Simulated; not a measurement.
# V_I in MgI2 (P-3m1), charge 0, part 3 of 3

Aim: the structure, spin and electronic states of V_I in MgI2 (P-3m1) with charge 0. The model is a cell of 54 host atoms with 1 I taken out.

Plane-wave PAW DFT, PBEsol and PBEsol with spin-orbit coupling; relaxation and single points of a defect supercell.

So far. Step 3 (Levels and charges at this geometry): Under PBEsol at one point at (¼, ¼, ¼), the highest filled state is spin up, spread over 7 of 53 atoms, and the lowest empty one, 0.86 eV above it, is spin down, spread over 9 of 53 atoms.

## (4) Single point, PBEsol with spin-orbit coupling

Level of this step: plane-wave PAW DFT, PBEsol with spin-orbit coupling; single point of a supercell; PAW set soft_1.

Spin–orbit coupling can split band edges and defect states; the structure is kept. This run also reports how far each state near the gap is spread.

q0_M1.soc/input.yaml

```yaml
crystal:
  lattice:
    - [12.38936046, 9.0e-08, 0.0]
    - [-6.19468031, 10.72950085, 0.0]
    - [0.0, 0.0, 14.05137391]
  atoms:
    - { symbol: Mg, position: [0.000623, 0.00039, 0.000312] }
    - { symbol: I, position: [0.11201, 0.222166, 0.119297] }
    - { symbol: I, position: [0.226617, 0.115042, 0.381267], spin: 0.033, spin_axis: [0, 0, 1] }
    - { symbol: Mg, position: [-9.6e-05, -0.000323, 0.498434] }
    - { symbol: I, position: [0.11114, 0.221388, 0.617398] }
    - { symbol: I, position: [0.22243, 0.111469, 0.881481] }
    - { symbol: Mg, position: [0.000583, 0.333476, 0.000512] }
    - { symbol: I, position: [0.111845, 0.555566, 0.119063] }
    - { symbol: I, position: [0.227418, 0.443804, 0.381936], spin: 0.016, spin_axis: [0, 0, 1] }
    - { symbol: Mg, position: [-0.001276, 0.332262, 0.498649] }
    - { symbol: I, position: [0.111386, 0.554075, 0.617738] }
    - { symbol: I, position: [0.222341, 0.444807, 0.88118] }
    - { symbol: Mg, position: [0.000337, 0.666886, -0.00012] }
    - { symbol: I, position: [0.111798, 0.888754, 0.119073] }
    - { symbol: I, position: [0.222341, 0.777113, 0.380655] }
    - { symbol: Mg, position: [4.7e-05, 0.666097, 0.499858] }
    - { symbol: I, position: [0.111631, 0.888624, 0.617505] }
    - { symbol: I, position: [0.222445, 0.778235, 0.881052] }
    - { symbol: Mg, position: [0.333829, 0.000134, 0.000451] }
    - { symbol: I, position: [0.445221, 0.222428, 0.119104] }
    - { symbol: I, position: [0.554989, 0.115305, 0.38074], spin: 0.023, spin_axis: [0, 0, 1] }
    - { symbol: Mg, position: [0.33391, -0.000321, 0.499087] }
    - { symbol: I, position: [0.442939, 0.21903, 0.623017], spin: 0.092, spin_axis: [0, 0, 1] }
    - { symbol: I, position: [0.5556, 0.11145, 0.881253] }
    - { symbol: Mg, position: [0.333984, 0.33361, 0.000103] }
    - { symbol: I, position: [0.445366, 0.555447, 0.118827] }
    - { symbol: Mg, position: [0.340646, 0.335796, 0.50376], spin: 0.155, spin_axis: [0, 0, 1] }
    - { symbol: I, position: [0.444335, 0.555263, 0.623054], spin: 0.086, spin_axis: [0, 0, 1] }
    - { symbol: I, position: [0.555746, 0.444829, 0.881093] }
    - { symbol: Mg, position: [0.333473, 0.666828, -2.5e-05] }
    - { symbol: I, position: [0.445308, 0.888687, 0.118989] }
    - { symbol: I, position: [0.555476, 0.771671, 0.381543], spin: 0.017, spin_axis: [0, 0, 1] }
    - { symbol: Mg, position: [0.333742, 0.665548, 0.500071] }
    - { symbol: I, position: [0.445571, 0.888309, 0.617371] }
    - { symbol: I, position: [0.555741, 0.778174, 0.88106] }
    - { symbol: Mg, position: [0.667317, 0.000234, -0.000117] }
    - { symbol: I, position: [0.778429, 0.222002, 0.119179] }
    - { symbol: I, position: [0.888899, 0.110729, 0.378915] }
    - { symbol: Mg, position: [0.666937, -0.000281, 0.497985] }
    - { symbol: I, position: [0.776728, 0.222449, 0.615931] }
    - { symbol: I, position: [0.889146, 0.111572, 0.881301] }
    - { symbol: Mg, position: [0.667382, 0.333509, 0.000277] }
    - { symbol: I, position: [0.778347, 0.555527, 0.118942] }
    - { symbol: I, position: [0.884689, 0.444925, 0.380995], spin: 0.023, spin_axis: [0, 0, 1] }
    - { symbol: Mg, position: [0.66076, 0.339525, 0.500662], spin: 0.214, spin_axis: [0, 0, 1] }
    - { symbol: I, position: [0.78094, 0.556712, 0.623531], spin: 0.095, spin_axis: [0, 0, 1] }
    - { symbol: I, position: [0.889204, 0.444724, 0.881307] }
    - { symbol: Mg, position: [0.667264, 0.667072, -0.000206] }
    - { symbol: I, position: [0.778471, 0.888721, 0.118932] }
    - { symbol: I, position: [0.884949, 0.773096, 0.381219], spin: 0.034, spin_axis: [0, 0, 1] }
    - { symbol: Mg, position: [0.663562, 0.65785, 0.502989], spin: 0.168, spin_axis: [0, 0, 1] }
    - { symbol: I, position: [0.777718, 0.887848, 0.616895] }
    - { symbol: I, position: [0.889241, 0.778492, 0.881101] }
  host:
    repeats: [3, 3, 2]
    atoms:
      - { symbol: Mg, position: [0.0, 0.0, 0.0] }
      - { symbol: I, position: [0.333333, 0.666667, 0.237548] }
      - { symbol: I, position: [0.666667, 0.333333, 0.762452] }
basis:
  ecutwfc: 420
  xc_grid: 2
hamiltonian:
  xc: pbesol
  pseudopotentials: { kind: paw_fr, paw: { folder: soft_1 }, xc_functional: pbe }
kpoints:
  mp_grid: { grid: [1, 1, 1], shift: [0.25, 0.25, 0.25] }
magnetization:
  noncollinear: true
  spin_orbit: true
scf:
  occupations: { method: fixed }
  max_iter: 100
output:
  forces: true
  charged_corrections:
    epsilon: [4.46, 4.46, 3.81]
    static_epsilon: [8.67, 8.67, 4.48]
    defect_position: [0.555556, 0.444444, 0.381227]
  eigenvalues: true
  eigenstates: { localisation: true }
  populations: true
  write_density: true
  write_potential: true
  volumetric_format: npy
checkpoint:
  write: "../q0_M1.soc.run"
  compress: false
  write_wavefunctions: false
  write_every: 100000
```

On the command line:

```bash
$ dft run input.yaml --threads 5 --pin off --max-ram 65945MiB --backend cuda --events-out ev --progress --plain --runs-dir out
```

Numbers of over 12 decimals in the logs are rounded to 6 here.

Output:

```text
[...]
the 1×1×1 k-point mesh is summed at [0.25, 0.25, 0.25], [0.75, 0.75, 0.75]: the typed shift and that of its reverses -k, which spinors need beside moments or a U
[...]
GPU FFT provider: cuFFT
GPU libraries: cuBLAS 13.8.2, cuFFT 12.4.0, cuSOLVER 12.3.4
Crystal: 53 atoms, lattice volume = 1867.872 Å³
Basis set: ecut = 420 eV, 36557 PW (Γ), exchange–correlation on 180×180×192 points (8 copies of the dense FFT grid, shifted against one another)
Bands: 930, of which v1, the nominal top of the filled ones, is band 775 counted from 1 (774 counted from 0)
Symmetry: 1 space group operations
[...]
k-points: 2
Projection manifold: j_resolved (fully-relativistic pseudo-atomic orbitals)
[...]
Starting moments: Σ|m| = 0.956 μB on 12 of 53 sites
[...]
GPU buffer pool allocated for 777600 grid points (all kernels)
[...]
[... 3 atoms left out ...]
  atom  32  I     -0.00044363    -0.00171225    -0.01061314
  [... 11 atoms left out ...]
  atom  44  I     -0.00451643     0.00213504    -0.01168849
  atom  45  Mg    -0.00615266    -0.00090224    -0.00492110
  [... 4 atoms left out ...]
  atom  50  I      0.00191163    -0.00318106    -0.01209498
  atom  51  Mg    -0.00328964    -0.01349338    -0.00407271
  [... 2 atoms left out ...]
  max |Σ_I F_I| component: 2.27e-5 eV/Å
--- Band table (eV) ---
[...]
--- Löwdin populations: 53 sites ---
  site symbol       q [e]
     0     Mg      8.6576
     1      I     17.5546
     2      I     17.5580
  [... 5 atoms left out ...]
     8      I     17.5522
  [... 11 atoms left out ...]
    20      I     17.5550
  [... 5 atoms left out ...]
    26     Mg      8.7465
    27      I     17.5432
  [... 3 atoms left out ...]
    31      I     17.5523
  [... 11 atoms left out ...]
    43      I     17.5547
    44     Mg      8.7848
  [... 4 atoms left out ...]
    49      I     17.5581
    50     Mg      8.7536
  [... 2 atoms left out ...]
  spilling = 0.005709 (of n_electrons = 775.000000)
[key lines of the parts left out:]
SCF converged after 13 iterations
Magnetization: |M| = 0.9947 μB,  M = (-0.1270, +0.0955, +0.9819) μB
Free energy (F): -294710.209455 eV
Fermi energy:    6.800889 eV
```

Run time: 34 s. Hardware: 1 × NVIDIA H100 80GB HBM3 with 5 threads of AMD EPYC 7R13 (Zen 3), shared host; peak memory 11 GiB.

Under PBEsol with spin-orbit coupling at one point at (¼, ¼, ¼) the largest force component on this structure is 0.02 eV/Å.

Under PBEsol with spin-orbit coupling at one point at (¼, ¼, ¼), the highest filled state is spread over 7 of 53 atoms, and the lowest empty one, 0.84 eV above it, is spread over 9 of 53 atoms.

Valence density in the ab plane at fractional z = 0.381, through the centre, with atoms of I within 0.45 Å of it. It is the smooth field of the valence electrons, not physical close to the nuclei.

Values in e/Å³, 13 rows by 16 columns, each cell a mean:
```
 0  0  0  0  0  0  0  0  0  0  0  0  0  0  0  0
 0  0  0  0  1  0  0  0  0  1  0  0  0  0  1  0
 0  0  1  8  5  0  0  0  5  8  1  0  0  3  9  2
 0  0  2  5  1  0  0  1  5  3  0  0  0  4  4  0
 0  0  0  0  0  0  0  0  0  0  0  0  0  0  0  0
 0  0  0  0  0  0  0  0  0  0  0  0  0  0  0  0
 0  0  0  4  4  0  0  0  0  0  0  0  0  1  6  2
 0  0  1  8  3  0  0  0  0  0  0  0  0  5  7  1
 0  0  0  0  0  0  0  0  0  0  0  0  0  0  0  0
 0  0  0  0  0  0  0  0  0  0  0  0  0  0  0  0
 0  0  0  2  2  0  0  0  1  3  1  0  0  0  2  1
 0  0  1 10  5  0  0  1  8  7  1  0  0  4 10  2
 0  0  1  1  0  0  0  0  1  0  0  0  0  1  1  0
```
Columns run along a (12.4 Å), rows up along b (12.4 Å). Atoms in or near the plane, at fractional coordinates: I at (0.23, 0.12), I at (0.23, 0.44), I at (0.22, 0.78), I at (0.55, 0.12), I at (0.56, 0.77), I at (0.89, 0.11), I at (0.88, 0.44), I at (0.88, 0.77).

## (5) Results

| Item | Value |
| --- | --- |
| charge | 0 |
| energy gained in the first finished relaxation of this state as set up | 0.27 eV, from the randomly displaced start |
| largest displacement from the ideal sites (PBEsol) | 0.13 Å |
| atoms nearest to the centre (PBEsol) | Mg 2.81, Mg 2.86, Mg 2.88, I 4.05, I 4.06, I 4.07, I 4.07, I 4.08, I 4.08 Å |
| highest filled state at the first k-point (PBEsol, one point at (¼, ¼, ¼)) | spin up, spread over 7 of 53 atoms |
| lowest empty state at the first k-point (PBEsol, one point at (¼, ¼, ¼)) | 0.86 eV above it, spin down, spread over 9 of 53 atoms |
| largest moment in an atom's sphere (PBEsol, one point at (¼, ¼, ¼)) | 0.07 μB on Mg45, 2.8 Å from the centre |
| largest contact hyperfine coupling (PBEsol, one point at (¼, ¼, ¼)) | 111 MHz (127I, I46) |
| highest filled state at the first k-point (PBEsol with spin-orbit coupling, one point at (¼, ¼, ¼)) | spread over 7 of 53 atoms |
| lowest empty state at the first k-point (PBEsol with spin-orbit coupling, one point at (¼, ¼, ¼)) | 0.84 eV above it, spread over 9 of 53 atoms |

**Reading.** At charge 0 the cell relaxes by 0.27 eV from its start (a figure that depends in part on that start) in its first finished relaxation; after the last one (PBEsol) atoms stand up to 0.13 Å from the ideal sites; at the first k-point (PBEsol, one point at (¼, ¼, ¼)) the highest filled state is spread over 7 of 53 atoms and the lowest empty one lies 0.86 eV above it. place-levels (PBEsol with spin-orbit coupling) holds charge 0 at 1 μB, and puts (+1/0) at 2.33 eV (no change of the lowest state) and (0/−1) at 2.27 eV (no change of the lowest state) above the valence top, with a gap of 3.17 eV. The energy fell by 0.274 eV from the randomly displaced start; against the sites as typed, Mg45 ends farthest off, by 0.13 Å, once the mean shift is taken out. Keep in mind (PBEsol results): one k-point off the zone centre stands for the whole zone; PBEsol makes the gap too small and tends to spread out bound carriers; spin–orbit coupling, which can matter with heavy atoms, is left out.

[Logs are printed without paths, hosts, clocks, repeated set-up lines and the standing remarks that a program may print on its own settings, such as how far it seeks lower states.]

[Hosts, paths, dates, database ids (printed as entryN), source tags and the programs' standing remarks are cut or masked in the printed files.]

[A defect's name tells the site on which it was built; relaxed atoms can leave that site.]

[For some hosts the program warned that the k-mesh of the response run may be too coarse for force constants and the static dielectric constant; such warnings are not shown here.]
